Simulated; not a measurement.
**BaAs2Rh2 (I4/mmm): electron–phonon coupling and resistivity**

Question: is the lattice of BaAs2Rh2 (I4/mmm) stable, and if so, what are its coupling constant and resistivity?

Program: an electronic-structure code. Level of theory: DFT PBEsol, scalar-relativistic, plane waves, PAW. Results are calculated unless marked as measured.

**Measured values to reproduce.**

“Single crystal growth and physical properties of the layered arsenide BaRh2As2” (2008, arxiv:0808.3116) reports for BaRh2As2, by heat capacity (three crystals grown from Pb flux, total 3.2 mg): Sommerfeld coefficient γ (electronic heat capacity coefficient from C/T fit up to 10 K) 4.7 ± 0.9 mJ/(mol K²).

### Step 1. Set-up

It takes space group I4/mmm (No. 139, tetragonal). Conventional cell: a = 4.061 Å, b = 4.061 Å, c = 13.060 Å, α = 90.00°, β = 90.00°, γ = 90.00°. Ba has 8 As at 3.44 Å and 8 Rh at 3.85 Å nearest. Nearest to As lie 4 Rh at 2.45 Å and 4 Ba at 3.44 Å. Rh has 4 As at 2.45 Å and 4 Rh at 2.87 Å and 4 Ba at 3.85 Å nearest. Farther neighbours are not listed.

Coordinates:

```cif
data_structure
_symmetry_space_group_name_H-M 'I4/mmm'
_symmetry_Int_Tables_number 139
_cell_length_a 4.0612
_cell_length_b 4.0612
_cell_length_c 13.0603
_cell_angle_alpha 90.000
_cell_angle_beta 90.000
_cell_angle_gamma 90.000
_cell_volume 215.41
loop_
_atom_site_label
_atom_site_type_symbol
_atom_site_symmetry_multiplicity
_atom_site_Wyckoff_symbol
_atom_site_fract_x
_atom_site_fract_y
_atom_site_fract_z
_atom_site_occupancy
Ba1 Ba 2 a 0.00000 0.00000 0.00000 1
As1 As 4 e 0.00000 0.00000 0.35476 1
Rh1 Rh 4 d 0.00000 0.50000 0.25000 1
```

### Step 2. A first look on a coarse mesh

A single point on a coarse mesh shows the starting pressure, whether the crystal is a metal and what a step costs.

input.yaml reads:

```yaml
crystal:
  lattice:
    - [-2.0306114045, 2.0306114045, 6.530150366]
    - [2.0306114045, -2.0306114045, 6.530150366]
    - [2.0306114045, 2.0306114045, -6.530150366]
  atoms:
    - { symbol: Ba, position: [0.0, 0.0, 0.0] }
    - { symbol: As, position: [0.35475917, 0.35475917, 0.0] }
    - { symbol: As, position: [0.64524083, 0.64524083, 0.0] }
    - { symbol: Rh, position: [0.75, 0.25, 0.5] }
    - { symbol: Rh, position: [0.25, 0.75, 0.5] }
kpoints:
  mp_grid: { grid: [6, 6, 6] }
hamiltonian:
  xc: pbesol
scf:
  occupations: { method: gaussian, width: 0.1 }
output:
  forces: true
  stress: true
  eigenvalues: true
```

The run is started by

```bash
> dft run input.yaml --threads 16 --pin off --max-ram 61440MiB --backend cuda --events-out ev --progress --plain --runs-dir out
```

Numbers of over 12 decimals in the logs are rounded to 6 here.

Log:

```text
[the first part of the log is left out]
--- Per-component energies (eV) ---
  E_band       = -853.414956
  E_kinetic    = 1526.879859
  E_local      = -10349.276526  (includes V_loc(G=0)·N_el)
  E_nonlocal   = -560.678036
  E_hartree    = 4753.343640
  E_xc         = -766.802262
  E_vxc        = -851.960820  (∫ρ·V_xc dr)
  E_paw        = -15778.460477  (= ΣΔE_a)
  E_vpaw       = -125.074989  (= ΣTr[D̂ρ^β])
  E_aug_tail   = 0.001628  (compensation charges beyond the density's cutoff)
  E_ewald      = -6997.969081
  E_core_change = 2.636690  (= ΣΔE_core)
  E_smearing   = -0.010882  (= −TS)
  E_closure    = -0.000000  (closes the sum)
  Σ components = -28170.335450   (vs F -28170.335450, Δ=0.00e0)
--- Forces (eV/Å), atoms counted from 1 ---
  atom   1  Ba     0.00000000    -0.00000000     0.00000000
  atom   2  As     0.00000000    -0.00000000     0.04784995
  atom   3  As     0.00000000     0.00000000    -0.04784995
  atom   4  Rh     0.00000000    -0.00000000     0.00000000
  atom   5  Rh     0.00000000    -0.00000000     0.00000000
  max |Σ_I F_I| component: 9.76e-19 eV/Å
--- Stress (GPa, compression-positive) ---
       -3.305286       0.000000       0.000000
        0.000000      -3.305286       0.000000
        0.000000      -0.000000      -3.001856
  P = ⅓ Tr σ = -3.2041 GPa (-32.041 kbar)
--- Band table (eV; the first three rows and the last of 30) ---
  k-point 0: bands = ["-65.1091", "-65.0756", "-33.1885", "-33.1885", "-32.9999", "-32.9999", "-32.9775", "-32.9342", "-22.3600", "-22.3557", "-22.3505", "-22.3495", "-22.3491", "-22.3491", "-22.3471", "-22.3471", "-22.3334", "-22.3318", "-14.4585", "0.0211", "0.5276", "0.5276", "1.1081", "2.5046", "7.6656", "8.6262", "8.6262", "8.6269", "8.9827", "10.3068", "10.3068", "11.4933", "11.5113", "12.3946", "12.8053", "12.8053", "13.5337", "13.8966", "15.5322", "15.6139", "15.8960", "15.8960", "17.3348", "18.3895", "18.4603"]
  k-point 1: bands = ["-65.1049", "-65.0797", "-33.1947", "-33.1372", "-33.0538", "-32.9953", "-32.9718", "-32.9393", "-22.3593", "-22.3559", "-22.3505", "-22.3499", "-22.3498", "-22.3493", "-22.3481", "-22.3476", "-22.3332", "-22.3317", "-14.4335", "0.1503", "0.1550", "0.3798", "1.6489", "2.4151", "8.0096", "8.3731", "8.8589", "8.9396", "9.4107", "9.5617", "10.3255", "11.3519", "11.5526", "11.9530", "11.9628", "12.2251", "13.8151", "13.9225", "14.3889", "15.6041", "16.4269", "16.4740", "17.6002", "17.7893", "18.3962"]
  k-point 2: bands = ["-65.0964", "-65.0880", "-33.2072", "-33.1606", "-33.0336", "-32.9860", "-32.9604", "-32.9495", "-22.3578", "-22.3565", "-22.3515", "-22.3504", "-22.3502", "-22.3501", "-22.3496", "-22.3487", "-22.3329", "-22.3316", "-14.3846", "-0.0593", "0.1020", "0.3800", "2.1371", "2.3435", "7.6921", "8.2095", "9.2632", "9.5562", "9.6230", "10.2421", "10.2439", "10.5048", "10.8611", "11.2420", "11.4614", "11.8242", "13.3610", "13.8834", "14.0421", "14.3365", "16.6173", "17.4751", "17.6083", "17.7943", "17.9357"]
  k-point 29: bands = ["-65.1091", "-65.0756", "-33.1885", "-33.1885", "-32.9999", "-32.9999", "-32.9776", "-32.9342", "-22.3600", "-22.3556", "-22.3505", "-22.3496", "-22.3488", "-22.3488", "-22.3474", "-22.3474", "-22.3329", "-22.3323", "-14.4580", "-0.2165", "0.5304", "0.5304", "1.9127", "1.9486", "7.7572", "8.4620", "8.5215", "8.5215", "8.9836", "10.3628", "10.3628", "11.3047", "12.3972", "12.5000", "12.9098", "13.1139", "13.1139", "13.5337", "14.5279", "15.6944", "15.6944", "17.0273", "17.8568", "17.9293", "18.3835"]
```

The job ended after 1.6 s (1 × NVIDIA GB200 with 16 threads of Arm Neoverse V2, shared host; peak memory 1.1 GiB; 2.7 s of CPU time).

Numbers from this step:

```yaml
pressure: -3.204 GPa
volume_per_atom: 21.54 Å³/atom
metallic_on_mesh: yes
gap_on_the_k_mesh: 0 eV
```

The start is at -3.2 GPa on this mesh and has no gap.

### Step 3. Relaxation

The structure is brought to rest under this functional.

input.yaml, as its differences from that of step 2:

```diff
@@ -12,3 +12,3 @@
 kpoints:
-  mp_grid: { grid: [6, 6, 6] }
+  mp_grid: { grid: [8, 8, 8] }
 hamiltonian:
@@ -21 +21,6 @@
   eigenvalues: true
+relax:
+  adjacent_minimum: "off"
+  f_tol: 0.005
+  max_steps: 80
+  cell: { stress_tol: 0.05 }
```

Log:

```text
basis.fft_grid_basis auto: the FFT boxes are laid along the combinations [[1, 0, 1], [0, 1, 1], [0, 0, 1]] of the cell's own vectors, 4.061, 4.061 and 7.134 Å long. The dense box has 30×30×48 points. Along the cell's own vectors, as sized, it would have 48×48×48, 2.56 times as many. Of the 16 symmetry operations that the crystal satisfies within crystal.symmetry.tolerance (time reversal apart; of a slab, those that k [...]
[...]
Crystal: 5 atoms, lattice volume = 107.705 Å³
Basis set: ecut = 420 eV, 2121 PW (Γ), FFT grids on a1+a3, a2+a3, a3, exchange–correlation on 60×60×96 points (8 copies of the dense FFT grid, shifted against one another)
Bands: 45, of which v1, the nominal top of the filled ones, is band 37 counted from 1 (36 counted from 0)
Symmetry: 16 space group operations
[...]
k-points: 59 of 512
[...]
SCF iter   1: F=—  HF=-28170.351223 eV  |F-HF|=—  |Δ(HF+E_count)|=         —  Δρ=7.99e-3  dr2=9.45e-2  ethr=1.77e-3  ⟨swp⟩=9.1  Hψ=11536  notcnv=0
[...]
SCF iter   2: F=—  HF=-28170.338951 eV  |F-HF|=—  |Δ(HF+E_count)|=   1.23e-2  Δρ=3.43e-3  dr2=2.30e-2  ethr=1.28e-4  ⟨swp⟩=1.9  Hψ=3219  notcnv=0
[...]
SCF iter   8: F=-28170.336450 eV  HF=-28170.336450 eV  |F-HF|=1.20e-9  |Δ(HF+E_count)|=   2.16e-9  Δρ=2.71e-6  dr2=9.29e-9  ethr=1.35e-10  ⟨swp⟩=10.0  Hψ=13235  notcnv=0
SCF 1 converged in 8 iterations: F = -28170.336450 eV  dr2 = 9.29e-9
[...]
relax step   1: F+E_penalty+E_count = -28170.33644959 eV  Δ(F+E_penalty+E_count) = +0.000e0 eV  max|allowed force component| = 3.852e-2 eV/Å  Δτ_max = 0.0000 Å  P = -3.237 GPa  Ω = 107.705 Å³  (8 SCF iters, dr2 threshold 1.00e-7 eV, accepted)
[...]
relax step   2: F+E_penalty+E_count = -28170.36991622 eV  Δ(F+E_penalty+E_count) = -3.347e-2 eV  max|allowed force component| = 2.187e-1 eV/Å  Δτ_max = 0.0689 Å  P = +1.545 GPa  Ω = 100.950 Å³  energy of the carried Pulay correction = +1.486e-3 eV  (8 SCF iters, dr2 threshold 5.00e-7 eV, accepted)
[...]
relax step   3: F+E_penalty+E_count = -28170.38622263 eV  Δ(F+E_penalty+E_count) = -1.631e-2 eV  max|allowed force component| = 7.886e-3 eV/Å  Δτ_max = 0.0326 Å  P = -0.145 GPa  Ω = 103.380 Å³  energy of the carried Pulay correction = +9.406e-4 eV  (7 SCF iters, dr2 threshold 5.00e-7 eV, accepted)
[...]
relax step   4: F+E_penalty+E_count = -28170.38645778 eV  Δ(F+E_penalty+E_count) = -2.352e-4 eV  max|allowed force component| = 1.413e-3 eV/Å  Δτ_max = 0.0025 Å  P = -0.014 GPa  Ω = 103.170 Å³  energy of the carried Pulay correction = +9.873e-4 eV  (6 SCF iters, dr2 threshold 1.29e-7 eV, accepted)
[...]
relax step   5: F+E_penalty+E_count = -28170.38549256 eV  Δ(F+E_penalty+E_count) = +9.652e-4 eV  max|allowed force component| = 1.162e-3 eV/Å  Δτ_max = 0.0000 Å  P = -0.014 GPa  Ω = 103.170 Å³  stress off target by 5.09e-2 GPa  SCF on the basis re-selected at this cell (its energy is not comparable with the rows above)  (6 SCF iters)
[...]
relax step   6: F+E_penalty+E_count = -28170.38548356 eV  Δ(F+E_penalty+E_count) = +9.002e-6 eV  max|allowed force component| = 2.182e-2 eV/Å  Δτ_max = 0.0009 Å  P = +0.078 GPa  Ω = 103.115 Å³  energy of the carried Pulay correction = +1.169e-5 eV  (6 SCF iters, dr2 threshold 6.46e-9 eV, rejected (line search))
[...]
relax step   7: F+E_penalty+E_count = -28170.38550421 eV  Δ(F+E_penalty+E_count) = -1.165e-5 eV  max|allowed force component| = 1.923e-4 eV/Å  Δτ_max = 0.0001 Å  P = -0.003 GPa  Ω = 103.154 Å³  energy of the carried Pulay correction = +3.160e-6 eV  (7 SCF iters, accepted)
[...]
relax step   8: F+E_penalty+E_count = -28170.38550234 eV  Δ(F+E_penalty+E_count) = +1.871e-6 eV  max|allowed force component| = 1.936e-4 eV/Å  Δτ_max = 0.0000 Å  P = -0.003 GPa  Ω = 103.154 Å³  stress off target by 2.22e-2 GPa  SCF on the basis re-selected at this cell (its energy is not comparable with the rows above)  (10 SCF iters)
basis re-selected at this cell: Δ(F+E_penalty+E_count) = +1.871e-6 eV, ΔP = -0.000 GPa vs the last step (what re-selecting the basis moved, of the pressure what is left beyond the Pulay correction that the steps carried, after the strain that the cell walked since its last selection, with what the two solves' SCF thresholds leave and, on support functions, any second-order correction that the steps lacked; it is no m [...]
SCF converged after 10 iterations
Free energy (F): -28170.385502 eV
[...]
Internal energy: -28170.371048 eV  (E = F + TS)
E sigma→0 (E₀):  -28170.378275 eV
Entropy (-TS):   -0.014454 eV (-2.891 meV/atom)
Fermi energy:    14.375640 eV
[...]
--- Forces (eV/Å), atoms counted from 1 ---
  atom   1  Ba     0.00000000    -0.00000000     0.00000000
  atom   2  As    -0.00000000     0.00000000     0.00019360
  atom   3  As     0.00000000     0.00000000    -0.00019360
  atom   4  Rh     0.00000000    -0.00000000     0.00000000
  atom   5  Rh    -0.00000000    -0.00000000    -0.00000000
  max |Σ_I F_I| component: 3.66e-19 eV/Å
--- Stress (GPa, compression-positive) ---
        0.006969       0.000000      -0.000000
        0.000000       0.006969       0.000000
       -0.000000       0.000000      -0.022173
  P = ⅓ Tr σ = -0.0027 GPa (-0.027 kbar)
--- Band table (eV; the first three rows and the last of 59) ---
  k-point 0: bands = [... 33 lower, 13.1512, 13.4941, 13.4941, 14.3304, 14.5200, 16.3783, 16.4837, 16.6154, ... 4 higher]
  k-point 1: bands = [... 33 lower, 12.8646, 12.9183, 13.1330, 14.5253, 14.5740, 15.3778, 16.5095, 16.9713, ... 4 higher]
  k-point 2: bands = [... 33 lower, 12.3383, 12.4777, 12.4813, 14.4525, 14.6565, 14.9376, 15.8864, 17.4647, ... 4 higher]
  k-point 58: bands = [... 33 lower, 13.1544, 13.6581, 13.8539, 13.8539, 14.3304, 15.2498, 16.4493, 16.4493, ... 4 higher]
--- Relaxed structure (6 steps of the walk, 5 accepted, 2 SCFs on fresh bases) ---
  F+E_penalty+E_count = -28170.38550234 eV   max|allowed force component| = 1.936e-4 eV/Å   (the final SCF, on the basis selected at the relaxed cell)
  cell:  # Å, volume = 103.1542 Å³
    - [-2.007583, 2.007583, 6.398525]
    - [2.007583, -2.007583, 6.398525]
    - [2.007583, 2.007583, -6.398525]
  atoms:
    - { symbol: Ba, position: [-3.1919305984988445e-19, -3.191930598498844e-19, 0] }
    - { symbol: As, position: [0.357743, 0.357743, 0] }
    - { symbol: As, position: [0.642257, 0.642257, 0] }
    - { symbol: Rh, position: [0.75, 0.25, 0.500000] }
    - { symbol: Rh, position: [0.25, 0.75, 0.500000] }
```

Wall time 7 s (1 × NVIDIA GB200 with 16 threads); peak memory 1.1 GiB; 19 s of CPU time.

Relaxation path:

| step | energy less that of the first step (eV) | largest force component (eV/Å) | pressure (GPa) | volume (Å³) |
| --- | --- | --- | --- | --- |
| 1 | 0.0000 | 0.0385 | -3.24 | 107.71 |
| 2 | -0.0335 | 0.2187 | 1.55 | 100.95 |
| 3 | -0.0498 | 0.0079 | -0.15 | 103.38 |
| 4 | -0.0500 | 0.0014 | -0.01 | 103.17 |
| 5 | -0.0490 | 0.0012 | -0.01 | 103.17 |
| 6 | -0.0490 | 0.0218 | 0.08 | 103.12 |
| 7 | -0.0491 | 0.0002 | 0.00 | 103.15 |
| 8* | -0.0491 | 0.0002 | 0.00 | 103.15 |

Relaxation steps marked * repeat the geometry before them on a plane-wave basis chosen anew for their cell, so energy and pressure can jump there. The log counts 2 steps on a newly chosen plane-wave basis, not all of them marked here; energy and pressure can jump at such steps. Relaxation step 6 was tried and not accepted.

The run keeps the 16 symmetry operations that it works with, so distortions that break them were not tested.

| conventional cell, symmetrised | before | after | change |
| --- | --- | --- | --- |
| a (Å) | 4.061 | 4.015 | -1.1 % |
| b (Å) | 4.061 | 4.015 | -1.1 % |
| c (Å) | 13.060 | 12.797 | -2.0 % |
| volume (Å³/atom) | 21.54 | 20.63 | -4.2 % |

The atoms that moved most (Å, as changes of fractional coordinates times the final cell):

| atom | dx | dy | dz | length |
| --- | --- | --- | --- | --- |
| As2 | 0.000 | 0.000 | 0.038 | 0.038 |
| As3 | 0.000 | 0.000 | -0.038 | 0.038 |

The relaxed structure:

```cif
data_structure
_symmetry_space_group_name_H-M 'P 1'
_symmetry_Int_Tables_number 1
_cell_length_a 7.0001
_cell_length_b 7.0001
_cell_length_c 7.0001
_cell_angle_alpha 146.668
_cell_angle_beta 146.668
_cell_angle_gamma 47.856
_cell_volume 103.15
loop_
_atom_site_label
_atom_site_type_symbol
_atom_site_fract_x
_atom_site_fract_y
_atom_site_fract_z
_atom_site_occupancy
Ba1 Ba 0.00000 0.00000 0.00000 1
As2 As 0.35774 0.35774 0.00000 1
As3 As 0.64226 0.64226 0.00000 1
Rh4 Rh 0.75000 0.25000 0.50000 1
Rh5 Rh 0.25000 0.75000 0.50000 1
```

Numbers from this step:

- pressure: -0.002745 GPa
- volume per atom: 20.63 Å³/atom

The largest force is now 1.9e-4 eV/Å and the largest stress component 0.022 GPa.

### Step 4. Tight relaxation

Residual forces and stress shift phonon frequencies, so the cell is relaxed again, with tight thresholds and the mesh and smearing of this input.

input.yaml reads:

```yaml
crystal:
  lattice:
    - [-2.0075831725, 2.0075831725, 6.3985251395]
    - [2.0075831725, -2.0075831725, 6.3985251395]
    - [2.0075831725, 2.0075831725, -6.3985251395]
  atoms:
    - { symbol: Ba, position: [0.0, 0.0, 0.0] }
    - { symbol: As, position: [0.3577429501, 0.3577429501, 0.0] }
    - { symbol: As, position: [0.6422570499, 0.6422570499, 0.0] }
    - { symbol: Rh, position: [0.75, 0.25, 0.5] }
    - { symbol: Rh, position: [0.25, 0.75, 0.5] }
kpoints:
  mp_grid: { grid: [10, 10, 10] }
hamiltonian:
  xc: pbesol
scf:
  occupations: { method: methfessel_paxton, width: 0.2 }
output:
  forces: true
  stress: true
  eigenvalues: true
relax:
  adjacent_minimum: "off"
  f_tol: 0.001
  max_steps: 60
  cell: { stress_tol: 0.01 }
```

Log:

```text
[the first part of the log is left out]
  E_core_change = 2.636690  (= ΣΔE_core)
  E_smearing   = -0.003900  (= −TS)
  E_closure    = -0.000000  (closes the sum)
  Σ components = -28170.366558   (vs F -28170.366558, Δ=0.00e0)
--- Forces (eV/Å), atoms counted from 1 ---
  atom   1  Ba    -0.00000000     0.00000000     0.00000000
  atom   2  As     0.00000000     0.00000000    -0.00098531
  atom   3  As     0.00000000     0.00000000     0.00098531
  atom   4  Rh     0.00000000     0.00000000     0.00000000
[...]
--- Band table (eV; the first three rows and the last of 102) ---
[...]
--- Relaxed structure (2 steps of the walk, 2 accepted, 1 SCFs on fresh bases) ---
[...]
cell:  # Å, volume = 103.1800 Å³
    - [-2.007490, 2.007490, 6.400721]
    - [2.007490, -2.007490, 6.400721]
    - [2.007490, 2.007490, -6.400721]
  atoms:
    - { symbol: Ba, position: [0, 0, 0] }
    - { symbol: As, position: [0.357771, 0.357771, 0] }
    - { symbol: As, position: [0.642229, 0.642229, 0] }
    - { symbol: Rh, position: [0.750000, 0.250000, 0.500000] }
    - { symbol: Rh, position: [0.250000, 0.750000, 0.500000] }
[key lines of the parts left out:]
P = ⅓ Tr σ = -0.0029 GPa (-0.029 kbar)
```

The job ended after 3.6 s (1 × NVIDIA GB200 with 16 threads; peak memory 1.2 GiB; 11 s of CPU time).

Little changed from the start: no atom moved by 0.005 Å and no cell edge by 0.1 %.

This step gave:

```
pressure        : -0.002865 GPa
volume per atom : 20.64 Å³/atom
```

The largest force is now 9.9e-4 eV/Å and the largest stress component 0.0043 GPa, small enough for phonons.

[end of part 1 of 3]

[Logs are printed without paths, hosts, clocks, repeated set-up lines and the standing remarks that a program may print on its own settings, such as how far it seeks lower states.]

[Hosts, paths, dates, database ids (printed as entryN), source tags and the programs' standing remarks are cut or masked in the printed files.]
